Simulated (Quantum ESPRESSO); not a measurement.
Entries from a set of simulations; values are calculated unless marked as measured.

CaO (Lime): phonons by linear response. Symmetry: Fm-3m, No. 225, cubic system. Conventional cell: a = 4.704 Å, b = 4.704 Å, c = 4.704 Å, α = 90.00°, β = 90.00°, γ = 90.00°. Ca has 6 O at 2.35 Å nearest. O has 6 Ca at 2.35 Å nearest. Farther neighbours and most contacts between anions are not listed. The calculation used DFT LDA, scalar-relativistic, plane waves, PseudoDojo norm-conserving pseudopotentials in Quantum ESPRESSO 7.5, with cutoff 84 Ry, 8×8×8 k-mesh, fixed occupations, response threshold 1.00e-18, field response on, 4×4×4 q-mesh in one of its runs. The space group after relaxation is Fm-3m and the volume per atom is 13.0 Å³. The gap on the k-mesh is 3.45 eV. The highest optical zone-centre mode (no LO-TO term) is 290.9 cm⁻¹, the highest mode moved by the LO-TO term is 571.3 cm⁻¹ and the mean high-frequency dielectric constant is 3.87. The largest Born charge in size (third of the trace) is 2.38 e, the mean static dielectric constant is 14.9 and the q mesh is 4×4×4. The lowest mode on the q mesh (acoustic ones at the zone centre apart) is 137.0 cm⁻¹. The zero-point energy per atom is 56.0 meV. The heat capacity at 300 K is 20.8 J/(mol atoms K), the vibrational entropy at 300 K is 19.4 J/(mol atoms K) and the imaginary modes on the q mesh are none. CaO (Lime) is dynamically stable on the 4×4×4 mesh; its spectrum reaches 571 cm⁻¹. At the LDA level the optical modes of CaO (Lime) at the zone centre (no LO-TO term) lie at 291 cm⁻¹. These are harmonic frequencies at zero temperature: anharmonic shifts and linewidths and thermal expansion are left out.

```xyz
2
Lattice="-2.3521 0.0000 2.3521 0.0000 2.3521 2.3521 -2.3521 2.3521 0.0000" Properties=species:S:1:pos:R:3 pbc="T T T"
Ca    0.0000    0.0000    0.0000
O    -2.3521    2.3521    2.3521
```

Measured cost of this study's runs, whether or not they are used above (LDA, CaO, 2 atoms), on shared hosts:

| program | run | k-mesh | cutoff | q-mesh | hardware | runs | wall time |
| --- | --- | --- | --- | --- | --- | --- | --- |
| Quantum ESPRESSO's pw.x | SCF | 6×6×6 | 84 Ry | – | 4 MPI ranks of Arm Neoverse V1 | 1 | 2.9 s |
| Quantum ESPRESSO's pw.x | cell relaxation | 8×8×8 | 101 Ry | – | 4 MPI ranks of Arm Neoverse V1 | 1 | 49 s |
| Quantum ESPRESSO's pw.x | SCF | 8×8×8 | 84 Ry | – | 4 MPI ranks of Arm Neoverse V1 | 1 | 6.7 s |
| Quantum ESPRESSO's ph.x | phonons by linear response | 8×8×8 | 84 Ry | 4×4×4 | 4 MPI ranks of Arm Neoverse V1 | 1 | 33 min |
| Quantum ESPRESSO's q2r.x | real-space force constants | 8×8×8 | 84 Ry | 4×4×4 | 1 thread of Arm Neoverse V1 | 1 | 0.48 s |
| Quantum ESPRESSO's matdyn.x | phonon dispersion | 8×8×8 | 84 Ry | 4×4×4 | 1 thread of Arm Neoverse V1 | 2 | 0.48 to 0.49 s each |
| Quantum ESPRESSO's matdyn.x | phonon density of states | 8×8×8 | 84 Ry | 4×4×4 | 1 thread of Arm Neoverse V1 | 1 | 7 s |
| Quantum ESPRESSO's dynmat.x | zone-centre modes, IR and Raman | 8×8×8 | 84 Ry | – | 1 thread of Arm Neoverse V1 | 2 | 0.46 s each |
| Quantum ESPRESSO's dynmat.x | zone-centre modes, IR and Raman (altered settings) | 8×8×8 | 84 Ry | – | 1 thread of Arm Neoverse V1 | 1 | 0.46 s |

Each time is that of one step. Some steps read the files of earlier runs, which need not all be listed here.

[Host names and launcher messages were left out of these logs when they were recorded.]

[Logs are printed without paths, hosts, clocks, repeated set-up lines and the standing remarks that a program may print on its own settings, such as how far it seeks lower states.]

[Hosts, paths, dates, database ids (printed as entryN), source tags and the programs' standing remarks are cut or masked in the printed files.]
